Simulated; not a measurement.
# Charge state 0 of P_O in Al2O3 (R-3c)

How does the lattice of Al2O3 (R-3c) respond to P_O at charge 0, and which states lie at the filling edge? The model is a cell of 80 host atoms with 1 O taken out and 1 P put in.

Calculated with an electronic-structure code; plane-wave PAW DFT, PBEsol; relaxation and single points of a defect supercell.

**1. The starting structure**

The cell holds 80 atoms: 32 Al, 47 O and 1 P. Its edges and angles: a = 10.280 Å, b = 10.280 Å, c = 10.280 Å, α = 55.3°, β = 55.3°, γ = 55.3°. It derives from Al2O3 (space group R-3c). Nearest the centre at fractional (0.625, 0.278, 0.472): P49 at 0.00 Å, Al2 at 1.86 Å, Al41 at 1.86 Å, Al53 at 1.97 Å, Al54 at 1.97 Å, O80 at 2.53 Å, O16 at 2.53 Å, O18 at 2.62 Å.

Coordinates:

```xyz
80
Lattice="4.7739 2.7562 8.6765 -4.7739 2.7562 8.6765 0.0000 -5.5124 8.6765" Properties=species:S:1:pos:R:3 pbc="T T T"
Al    0.0000    0.0000    8.4326
Al    0.0000    0.0000   11.0896
Al    0.0000    0.0000    1.9252
Al    0.0000    0.0000    4.5822
O     0.9268   -1.3781    5.4228
O     1.6569    0.1136    7.5920
O    -1.6569   -0.1136    5.4228
O     0.7301    1.4917    5.4228
O    -0.7301   -1.4917    7.5920
O    -0.9268    1.3781    7.5920
Al    0.0000   -2.7562   12.7708
Al    0.0000   -2.7562   15.4279
Al    0.0000   -2.7562    6.2634
Al    0.0000   -2.7562    8.9205
O     0.9268   -4.1343    9.7611
O     1.6569   -2.6426   11.9302
O    -1.6569   -2.8698    9.7611
O     0.7301   -1.2645    9.7611
O    -0.7301   -4.2479   11.9302
O    -0.9268   -1.3781   11.9302
Al   -2.3869    1.3781   12.7708
Al   -2.3869    1.3781   15.4279
Al   -2.3869    1.3781    6.2634
Al   -2.3869    1.3781    8.9205
O    -1.4601    0.0000    9.7611
O    -0.7301    1.4917   11.9302
O    -4.0438    1.2645    9.7611
O    -1.6569    2.8698    9.7611
O    -3.1170   -0.1136   11.9302
O    -3.3137    2.7562   11.9302
Al   -2.3869   -1.3781   17.1091
Al   -2.3869   -1.3781   19.7662
Al   -2.3869   -1.3781   10.6017
Al   -2.3869   -1.3781   13.2588
O    -1.4601   -2.7562   14.0994
O    -0.7301   -1.2645   16.2685
O    -4.0438   -1.4917   14.0994
O    -1.6569    0.1136   14.0994
O    -3.1170   -2.8698   16.2685
O    -3.3137    0.0000   16.2685
Al    2.3869    1.3781   12.7708
Al    2.3869    1.3781   15.4279
Al    2.3869    1.3781    6.2634
Al    2.3869    1.3781    8.9205
O     3.3137    0.0000    9.7611
O     4.0438    1.4917   11.9302
O     0.7301    1.2645    9.7611
O     3.1170    2.8698    9.7611
P     1.6569   -0.1136   11.9302
O     1.4601    2.7562   11.9302
Al    2.3869   -1.3781   17.1091
Al    2.3869   -1.3781   19.7662
Al    2.3869   -1.3781   10.6017
Al    2.3869   -1.3781   13.2588
O     3.3137   -2.7562   14.0994
O     4.0438   -1.2645   16.2685
O     0.7301   -1.4917   14.0994
O     3.1170    0.1136   14.0994
O     1.6569   -2.8698   16.2685
O     1.4601    0.0000   16.2685
Al    0.0000    2.7562   17.1091
Al    0.0000    2.7562   19.7662
Al    0.0000    2.7562   10.6017
Al    0.0000    2.7562   13.2588
O     0.9268    1.3781   14.0994
O     1.6569    2.8698   16.2685
O    -1.6569    2.6426   14.0994
O     0.7301    4.2479   14.0994
O    -0.7301    1.2645   16.2685
O    -0.9268    4.1343   16.2685
Al    0.0000    0.0000   21.4474
Al    0.0000    0.0000   24.1045
Al    0.0000    0.0000   14.9400
Al    0.0000    0.0000   17.5970
O     0.9268   -1.3781   18.4376
O     1.6569    0.1136   20.6068
O    -1.6569   -0.1136   18.4376
O     0.7301    1.4917   18.4376
O    -0.7301   -1.4917   20.6068
O    -0.9268    1.3781   20.6068
```

The host's dielectric constants go in as inputs: (3.30, 3.30, 3.26) for the electrons alone, (9.72, 9.72, 11.81) with the ions, computed on the host (DFPT, PBEsol).

The cell's shortest repeat is 9.5 Å.

Spin is on, and the cell's moment is fixed at 1 μB.

**2. Relaxing the atoms, PBEsol**

The atoms start from small random displacements, which break the site symmetry. Forces are taken at one point at (¼, ¼, ¼). The electron count is odd, so at least one spin is unpaired; this run locks the moment at 1 μB.

Input file q0_M1.relax/input.yaml:

```yaml
crystal:
  lattice:
    - [2.38693371, 1.37809682, 4.33826903]
    - [-2.38693371, 1.37809682, 4.33826903]
    - [0.0, -2.75619364, 4.33826903]
  atoms:
    - { symbol: Al, position: [0.64792089, 0.64792089, 0.64792089] }
    - { symbol: Al, position: [0.85207911, 0.85207911, 0.85207911] }
    - { symbol: Al, position: [0.14792089, 0.14792089, 0.14792089] }
    - { symbol: Al, position: [0.35207911, 0.35207911, 0.35207911] }
    - { symbol: O, position: [0.44414023, 0.05585977, 0.75] }
    - { symbol: O, position: [0.94414023, 0.25, 0.55585977] }
    - { symbol: O, position: [0.05585977, 0.75, 0.44414023] }
    - { symbol: O, position: [0.75, 0.44414023, 0.05585977] }
    - { symbol: O, position: [0.25, 0.55585977, 0.94414023] }
    - { symbol: O, position: [0.55585977, 0.94414023, 0.25] }
  supercell: [2, 2, 2]
  defects: [{ substitution: { at: 48, symbol: P } }]
basis:
  ecutwfc: 420
  xc_grid: 2
hamiltonian:
  xc: pbesol
kpoints:
  mp_grid: { grid: [1, 1, 1], shift: [0.25, 0.25, 0.25] }
magnetization:
  spin_polarized: true
  initial_magnetization: 1
  spin_locking: { lock_magnetization: hard }
scf:
  occupations: { method: fixed }
  max_iter: 100
output:
  forces: true
  charged_corrections: { epsilon: [3.3, 3.3, 3.26], static_epsilon: [9.72, 9.72, 11.81] }
relax:
  f_tol: 0.03
  max_steps: 80
  random_displacement: { seed: 5042 }
checkpoint:
  write: "../q0_M1.relax.run"
  compress: false
  write_wavefunctions: true
  write_every: 100000
```

Started as:

```console
dft run input.yaml --threads 2 --pin off --max-ram 3768MiB --backend cpu --events-out ev --progress --plain --runs-dir out
```

Numbers of over 12 decimals in the logs are rounded to 6 here.

What it wrote:

```text
[... repeated set-up lines and file paths are left out, and long positions are rounded to six places ...]
Engine: dft, aarch64-unknown-linux-gnu
Pseudopotentials: kind: paw
Pseudopotential: Al, paw, valence charge 3, recommended cutoff 420 eV (normal), Al.paw
Pseudopotential: O, paw, valence charge 6, recommended cutoff 420 eV (normal), O.paw
Pseudopotential: P, paw, valence charge 5, recommended cutoff 420 eV (normal), P.paw
Functional definition: PBEsol
  exchange = pbesol_x
  correlation = pbesol_c
Crystal: 80 atoms, lattice volume = 684.980 Å³
Basis set: ecut = 420 eV, 13367 PW (Γ), exchange–correlation on 144×144×144 points (8 copies of the dense FFT grid, shifted against one another)
Bands: 272, of which v1, the nominal top of the filled ones, is band 192 counted from 1 (191 counted from 0)
Symmetry: 1 space group operations
k-points: 1
Non-local potential: Al, projectors of the file, l = 0: 2, l = 1: 2, l = 2: 1
Non-local potential: O, projectors of the file, l = 0: 2, l = 1: 2, l = 2: 1
Non-local potential: P, projectors of the file, l = 0: 2, l = 1: 2, l = 2: 2
PAW form: soft (Blöchl's): semilocal exchange-correlation on the pseudo side does not see the compensation charge
PAW frozen core: Al, regenerated for the run's functional, and the local potential with it (the file was generated under x = pbe(κ = 0.804, μ = 0.219515), c = pbe(β = 0.066725))
PAW frozen core: O, regenerated for the run's functional, and the local potential with it (the file was generated under x = pbe(κ = 0.804, μ = 0.219515), c = pbe(β = 0.066725))
PAW frozen core: P, regenerated for the run's functional, and the local potential with it (the file was generated under x = pbe(κ = 0.804, μ = 0.219515), c = pbe(β = 0.066725))
PAW one-centre angular grid: Al, 110 points (default); XC on 64 Gauss nodes
PAW one-centre angular grid: O, 110 points (default); XC on 64 Gauss nodes
PAW one-centre angular grid: P, 110 points (default); XC on 64 Gauss nodes
Initial density: superposition of atomic densities (chi_scale 0.1, normalization cell, long waves kept (reshape's long-wave potential 0.45 eV rms))
Starting moments: Σ|m| = 1 μB on 80 of 80 sites
Initial wavefunctions: pseudopotential atomic-orbital guess
Functional: x = pbesol(κ = 0.804, μ = 0.123457), c = pbesol(β = 0.046)
SCF iter   1: F=—  HF=-44023.330328 eV  |F-HF|=—  |Δ(HF+E_count)|=         —  Δρ=5.78e-2 (↑5.71e-2 ↓5.78e-2)  dr2=1.01e2  dr2_m=3.74e-1  M=1.000 μB ∫|m|=1.012 μB  β_m=0.30  ethr=3.10e-3  ⟨swp⟩=6.0  Hψ=1696  notcnv=0  defer=154
preconditioner: auto → Resta (q_TF=auto, 2.476 Å⁻¹)  ε∞=3.4  [insulator: Δε(μ)=0.138 eV  Ē_g=17.944 eV  n_scr=174 (ndim 8)  ℏωp=27.8 eV  f_vac=0.000  ε∞_Penn≈3.4]
spin=Collinear: Resta preconditioning applied to the charge; magnetization (m = ρ↑ − ρ↓) channel mixes plain (no charge-response kernel on spin).
SCF iter   2: F=—  HF=-44001.282641 eV  |F-HF|=—  |Δ(HF+E_count)|=    2.20e1  Δρ=2.99e-2 (↑2.98e-2 ↓2.99e-2)  dr2=2.85e1  dr2_m=8.49e-2  M=1.000 μB ∫|m|=1.037 μB  β_m=0.44  ethr=3.10e-3  ⟨swp⟩=3.0  Hψ=927  notcnv=0  defer=156
SCF iter   3: F=—  HF=-43993.660725 eV  |F-HF|=—  |Δ(HF+E_count)|=    7.62e0  Δρ=1.48e-2 (↑1.43e-2 ↓1.48e-2)  dr2=3.39e0  dr2_m=5.89e-2  M=1.000 μB ∫|m|=1.063 μB  β_m=0.49  ethr=3.10e-3  ⟨swp⟩=3.0  Hψ=875  notcnv=0  defer=157
SCF iter   4: F=—  HF=-43993.012729 eV  |F-HF|=—  |Δ(HF+E_count)|=   6.48e-1  Δρ=6.49e-3 (↑6.29e-3 ↓6.49e-3)  dr2=5.94e-1  dr2_m=1.72e-2  M=1.000 μB ∫|m|=1.071 μB  β_m=0.59  ethr=8.86e-4  ⟨swp⟩=2.0  Hψ=858  notcnv=0  defer=157
SCF iter   5: F=—  HF=-43992.962920 eV  |F-HF|=—  |Δ(HF+E_count)|=   4.98e-2  Δρ=1.25e-3 (↑1.22e-3 ↓1.25e-3)  dr2=2.53e-2  dr2_m=7.91e-4  M=1.000 μB ∫|m|=1.074 μB  β_m=0.65  ethr=1.55e-4  ⟨swp⟩=2.5  Hψ=692  notcnv=0  defer=157
SCF iter   6: F=—  HF=-43992.968335 eV  |F-HF|=—  |Δ(HF+E_count)|=   5.42e-3  Δρ=5.15e-4 (↑4.74e-4 ↓5.15e-4)  dr2=4.64e-3  dr2_m=8.74e-5  M=1.000 μB ∫|m|=1.073 μB  β_m=0.62  ethr=6.60e-6  ⟨swp⟩=2.5  Hψ=795  notcnv=0  defer=157
SCF iter   7: F=—  HF=-43992.969061 eV  |F-HF|=—  |Δ(HF+E_count)|=   7.26e-4  Δρ=1.77e-4 (↑1.71e-4 ↓1.77e-4)  dr2=5.65e-4  dr2_m=1.36e-5  M=1.000 μB ∫|m|=1.073 μB  β_m=0.74  ethr=1.21e-6  ⟨swp⟩=2.0  Hψ=775  notcnv=0  defer=157
SCF iter   8: F=—  HF=-43992.969443 eV  |F-HF|=—  |Δ(HF+E_count)|=   3.82e-4  Δρ=6.31e-5 (↑5.78e-5 ↓6.31e-5)  dr2=8.36e-5  dr2_m=6.34e-7  M=1.000 μB ∫|m|=1.073 μB  β_m=0.71  ethr=1.48e-7  ⟨swp⟩=2.0  Hψ=711  notcnv=0  defer=157
SCF iter   9: F=—  HF=-43992.969454 eV  |F-HF|=—  |Δ(HF+E_count)|=   1.12e-5  Δρ=2.13e-5 (↑1.95e-5 ↓2.13e-5)  dr2=1.04e-5  dr2_m=1.27e-7  M=1.000 μB ∫|m|=1.073 μB  β_m=0.75  ethr=5.87e-9  ⟨swp⟩=4.0  Hψ=1378  notcnv=0
SCF iter  10: F=-43992.969456 eV  HF=-43992.969456 eV  |F-HF|=1.18e-7  |Δ(HF+E_count)|=   1.54e-6  Δρ=5.18e-6 (↑5.18e-6 ↓5.12e-6)  dr2=6.22e-7  dr2_m=6.20e-9  M=1.000 μB ∫|m|=1.073 μB  ethr=2.72e-9  ⟨swp⟩=3.0  Hψ=1187  notcnv=0
SCF 1 converged in 10 iterations: F = -43992.969456 eV  dr2 = 6.22e-7
  greatest PAW one-centre occupation: 0.863 electrons in one spin orbital (limit 2), on the O atom at site 15 (counted from 0), in its partial waves of l = 0
relax step   1: F+E_penalty+E_count = -43992.96945591 eV  Δ(F+E_penalty+E_count) = +0.000e0 eV  max|allowed force component| = 1.221e1 eV/Å  Δτ_max = 0.0000 Å  (10 SCF iters, dr2 threshold 2.25e-5 eV, accepted)
[... the SCF cycles and remarks between the steps are left out from here to the last step ...]
relax step   2: F+E_penalty+E_count = -43998.91377406 eV  Δ(F+E_penalty+E_count) = -5.944e0 eV  max|allowed force component| = 4.188e0 eV/Å  Δτ_max = 0.1975 Å  (6 SCF iters, dr2 threshold 1.00e-4 eV, accepted)
relax step   3: F+E_penalty+E_count = -44001.49286225 eV  Δ(F+E_penalty+E_count) = -2.579e0 eV  max|allowed force component| = 3.383e-1 eV/Å  Δτ_max = 0.1897 Å  (6 SCF iters, dr2 threshold 1.00e-4 eV, accepted)
relax step   4: F+E_penalty+E_count = -44001.54656791 eV  Δ(F+E_penalty+E_count) = -5.371e-2 eV  max|allowed force component| = 9.628e-2 eV/Å  Δτ_max = 0.0283 Å  (6 SCF iters, dr2 threshold 7.15e-6 eV, accepted)
SCF iter   1: F=—  HF=-44001.548639 eV  |F-HF|=—  |Δ(HF+E_count)|=         —  Δρ=2.24e-4 (↑1.96e-4 ↓2.24e-4)  dr2=1.19e-3  dr2_m=2.47e-5  M=1.000 μB ∫|m|=1.078 μB  β_m=0.30  ethr=4.06e-6  ⟨swp⟩=5.0  Hψ=1063  notcnv=0  defer=157
SCF iter   2: F=—  HF=-44001.548448 eV  |F-HF|=—  |Δ(HF+E_count)|=   1.91e-4  Δρ=1.59e-4 (↑1.40e-4 ↓1.59e-4)  dr2=5.92e-4  dr2_m=1.30e-5  M=1.000 μB ∫|m|=1.078 μB  β_m=0.65  ethr=3.11e-7  ⟨swp⟩=1.0  Hψ=560  notcnv=0  defer=157
SCF iter   3: F=—  HF=-44001.548287 eV  |F-HF|=—  |Δ(HF+E_count)|=   1.62e-4  Δρ=3.12e-5 (↑2.79e-5 ↓3.12e-5)  dr2=1.64e-5  dr2_m=3.25e-7  M=1.000 μB ∫|m|=1.078 μB  β_m=0.63  ethr=1.55e-7  ⟨swp⟩=2.0  Hψ=684  notcnv=0  defer=154
SCF iter   4: F=—  HF=-44001.548770 eV  |F-HF|=—  |Δ(HF+E_count)|=   4.83e-4  Δρ=1.07e-5 (↑1.07e-5 ↓1.06e-5)  dr2=2.02e-6  dr2_m=5.95e-8  M=1.000 μB ∫|m|=1.078 μB  β_m=0.75  ethr=4.29e-9  ⟨swp⟩=2.0  Hψ=740  notcnv=0  defer=149
SCF iter   5: F=—  HF=-44001.548770 eV  |F-HF|=—  |Δ(HF+E_count)|=   1.57e-7  Δρ=2.98e-6 (↑2.57e-6 ↓2.98e-6)  dr2=1.53e-7  dr2_m=4.34e-9  M=1.000 μB ∫|m|=1.078 μB  β_m=0.74  ethr=5.29e-10  ⟨swp⟩=2.0  Hψ=712  notcnv=0  defer=149
SCF iter   6: F=-44001.548770 eV  HF=-44001.548770 eV  |F-HF|=1.40e-8  |Δ(HF+E_count)|=   1.27e-8  Δρ=1.20e-6 (↑1.20e-6 ↓1.20e-6)  dr2=2.54e-8  dr2_m=3.62e-10  M=1.000 μB ∫|m|=1.078 μB  ethr=2.61e-11  ⟨swp⟩=3.5  Hψ=1283  notcnv=0
SCF 5 converged in 6 iterations: F = -44001.548770 eV  dr2 = 2.54e-8
relax step   5: F+E_penalty+E_count = -44001.54876985 eV  Δ(F+E_penalty+E_count) = -2.202e-3 eV  max|allowed force component| = 1.485e-2 eV/Å  Δτ_max = 0.0054 Å  (6 SCF iters, accepted)
NSCF: frozen V_eff on 1 k-points
the band table was solved once a step of the walk had ended and its energy, with any forces and stress, was formed, with the checks that follow a solve (2867 applications of the Hamiltonian). They found nothing against the state; [...]
SCF converged after 6 iterations
Stability checked in part: among states of this total moment the steps that led to this state did not find it unstable. No probe was made; neither looks for a lower state of another moment (fixed_total_moment; see scf.lower_state_search)
Magnetization: 1.0000 μB (192.0000 up, 191.0000 down)
Absolute magnetization: 1.0815 μB (∫|ρ↑−ρ↓|, with the PAW one-centre terms)
Spin contamination: 0.0026 ħ² per cell (⟨S²⟩ above its minimum at these occupations)
Per-site moments (μB) at R_I (Å): [(5.257478121839806e-5, 0.756558), (-0.000852224, 0.736148), (-8.417185316645925e-6, 0.765353), [... 77 left out ...]
Free energy (F): -44001.548770 eV
Harris-Foulkes:  -44001.548770 eV  (|F-HF|=1.40e-8)
Internal energy: -44001.548770 eV  (E = F + TS)
E sigma→0 (E₀):  -44001.548770 eV
Fermi energy:    9.915224 (↑ 9.915224, ↓ 9.805682) eV
--- Per-component energies (eV) ---
  E_band       = 538.214724
  E_kinetic    = 9348.378210
  E_local      = -15636.163744  (includes V_loc(G=0)·N_el)
  E_nonlocal   = 2607.679990
  E_hartree    = 5788.593268
  E_xc         = -4843.094656
  E_vxc        = -5518.306728  (∫ρ·V_xc dr)
  E_paw        = -22300.487589  (= ΣΔE_a)
  E_vpaw       = -1840.675291  (= ΣTr[D̂ρ^β])
  E_aug_tail   = 0.118809  (compensation charges beyond the density's cutoff)
  E_ewald      = -18968.890135
  E_core_change = 2.317077  (= ΣΔE_core)
  E_smearing   = -0.000000  (= −TS)
  E_closure    = -0.000000  (closes the sum)
  Σ components = -44001.548770   (vs F -44001.548770, Δ=0.00e0)
--- Forces (eV/Å), atoms counted from 1 ---
  atom   1  Al     0.00127864    -0.00046591    -0.00597813
  atom   2  Al     0.00232889     0.00454042     0.01059037
  [... 13 atoms left out ...]
  atom  16  O     -0.00418997    -0.00689645    -0.00316637
  [... 1 atom left out ...]
  atom  18  O     -0.00181869    -0.00020068     0.00094348
  [... 22 atoms left out ...]
  atom  41  Al     0.00089375     0.00473724    -0.01484535
  [... 7 atoms left out ...]
  atom  49  P     -0.00727042     0.01068380     0.00173650
  [... 3 atoms left out ...]
  atom  53  Al     0.00479485    -0.00029850    -0.00009272
  atom  54  Al     0.00073450    -0.00197990    -0.00159754
  [... 3 atoms left out ...]
  atom  58  O      0.00034086     0.00350398    -0.00141284
  [... 6 atoms left out ...]
  atom  65  O      0.00638725    -0.00615222    -0.00949773
  [... 14 atoms left out ...]
  atom  80  O      0.00752236     0.00212755     0.00304315
  max |Σ_I F_I| component: 6.24e-6 eV/Å
--- Band table (eV) ---
  k-point 0 ↑: bands = ["-11.4336", "-10.9205", "-10.5385", "-10.4936", [... 264 left out ...] "20.6173", "20.6571", "20.7594", "20.7959"]
  k-point 0 ↓: bands = ["-11.4279", "-10.9150", "-10.5346", "-10.4910", [... 264 left out ...] "20.6313", "20.6687", "20.7685", "20.8098"]
--- Relaxed structure (5 steps of the walk, 5 accepted, 0 SCFs on fresh bases) ---
  F+E_penalty+E_count = -44001.54876985 eV   max|allowed force component| = 1.485e-2 eV/Å
  atoms:
    - { symbol: Al, position: [0.322070, 0.319589, 0.323865] }
    - { symbol: Al, position: [0.390316, 0.454894, 0.418141] }
    [... 13 atoms left out ...]
    - { symbol: O, position: [0.467119, 0.116591, 0.788531] }
    [... 1 atom left out ...]
    - { symbol: O, position: [0.364120, 0.220589, 0.529480] }
    [... 22 atoms left out ...]
    - { symbol: Al, position: [0.859286, 0.331685, 0.295066] }
    [... 7 atoms left out ...]
    - { symbol: P, position: [0.624826, 0.296323, 0.453386] }
    [... 3 atoms left out ...]
    - { symbol: Al, position: [0.558436, 0.066696, 0.588229] }
    - { symbol: Al, position: [0.691185, 0.161576, 0.683089] }
    [... 3 atoms left out ...]
    - { symbol: O, position: [0.885524, 0.220325, 0.529204] }
    [... 6 atoms left out ...]
    - { symbol: O, position: [0.731099, 0.534061, 0.368618] }
    [... 14 atoms left out ...]
    - { symbol: O, position: [0.782520, 0.961248, 0.633233] }
```

Wall time 3 min (2 threads of Arm Neoverse V2, shared host); peak memory 2.3 GiB.

The steps of the relaxation:

| step | energy less that of the first step (eV) | largest force component (eV/Å) |
| --- | --- | --- |
| 1 | 0.0000 | 12.2138 |
| 2 | -5.9443 | 4.1882 |
| 3 | -8.5234 | 0.3383 |
| 4 | -8.5771 | 0.0963 |
| 5 | -8.5793 | 0.0148 |

The atoms that moved most (Å, from the sites as typed, ahead of the random displacement, the mean shift of all atoms taken out):

| atom | dx | dy | dz | length |
| --- | --- | --- | --- | --- |
| Al2 | -0.309 | 0.027 | -0.125 | 0.334 |
| Al41 | 0.131 | 0.280 | 0.126 | 0.334 |
| P49 | -0.089 | 0.155 | -0.001 | 0.179 |
| Al53 | -0.040 | -0.139 | -0.071 | 0.161 |
| Al54 | 0.141 | -0.035 | 0.070 | 0.161 |
| O7 | 0.090 | 0.074 | 0.059 | 0.130 |
| O25 | -0.109 | -0.041 | -0.059 | 0.130 |
| O26 | -0.096 | 0.064 | -0.043 | 0.123 |

The largest force component ends at 0.0148 eV/Å, within the tolerance of 0.03 eV/Å. The energy fell by 8.58 eV, counted from the randomly displaced start.

Neighbours of P49 at the end:

| atom | distance (Å) |
| --- | --- |
| Al41 | 2.110 |
| Al2 | 2.110 |
| Al53 | 2.235 |
| Al54 | 2.235 |
| O47 | 2.729 |
| O65 | 2.731 |
| O45 | 2.762 |
| O57 | 2.763 |
| O18 | 2.774 |
| O58 | 2.775 |
| O80 | 2.779 |
| O16 | 2.780 |

(Continued in part 2 of 2.)

[Logs are printed without paths, hosts, clocks, repeated set-up lines and the standing remarks that a program may print on its own settings, such as how far it seeks lower states.]

[Hosts, paths, dates, database ids (printed as entryN), source tags and the programs' standing remarks are cut or masked in the printed files.]

[A defect's name tells the site on which it was built; relaxed atoms can leave that site.]

[For some hosts the program warned that the k-mesh of the response run may be too coarse for force constants and the static dielectric constant; such warnings are not shown here.]
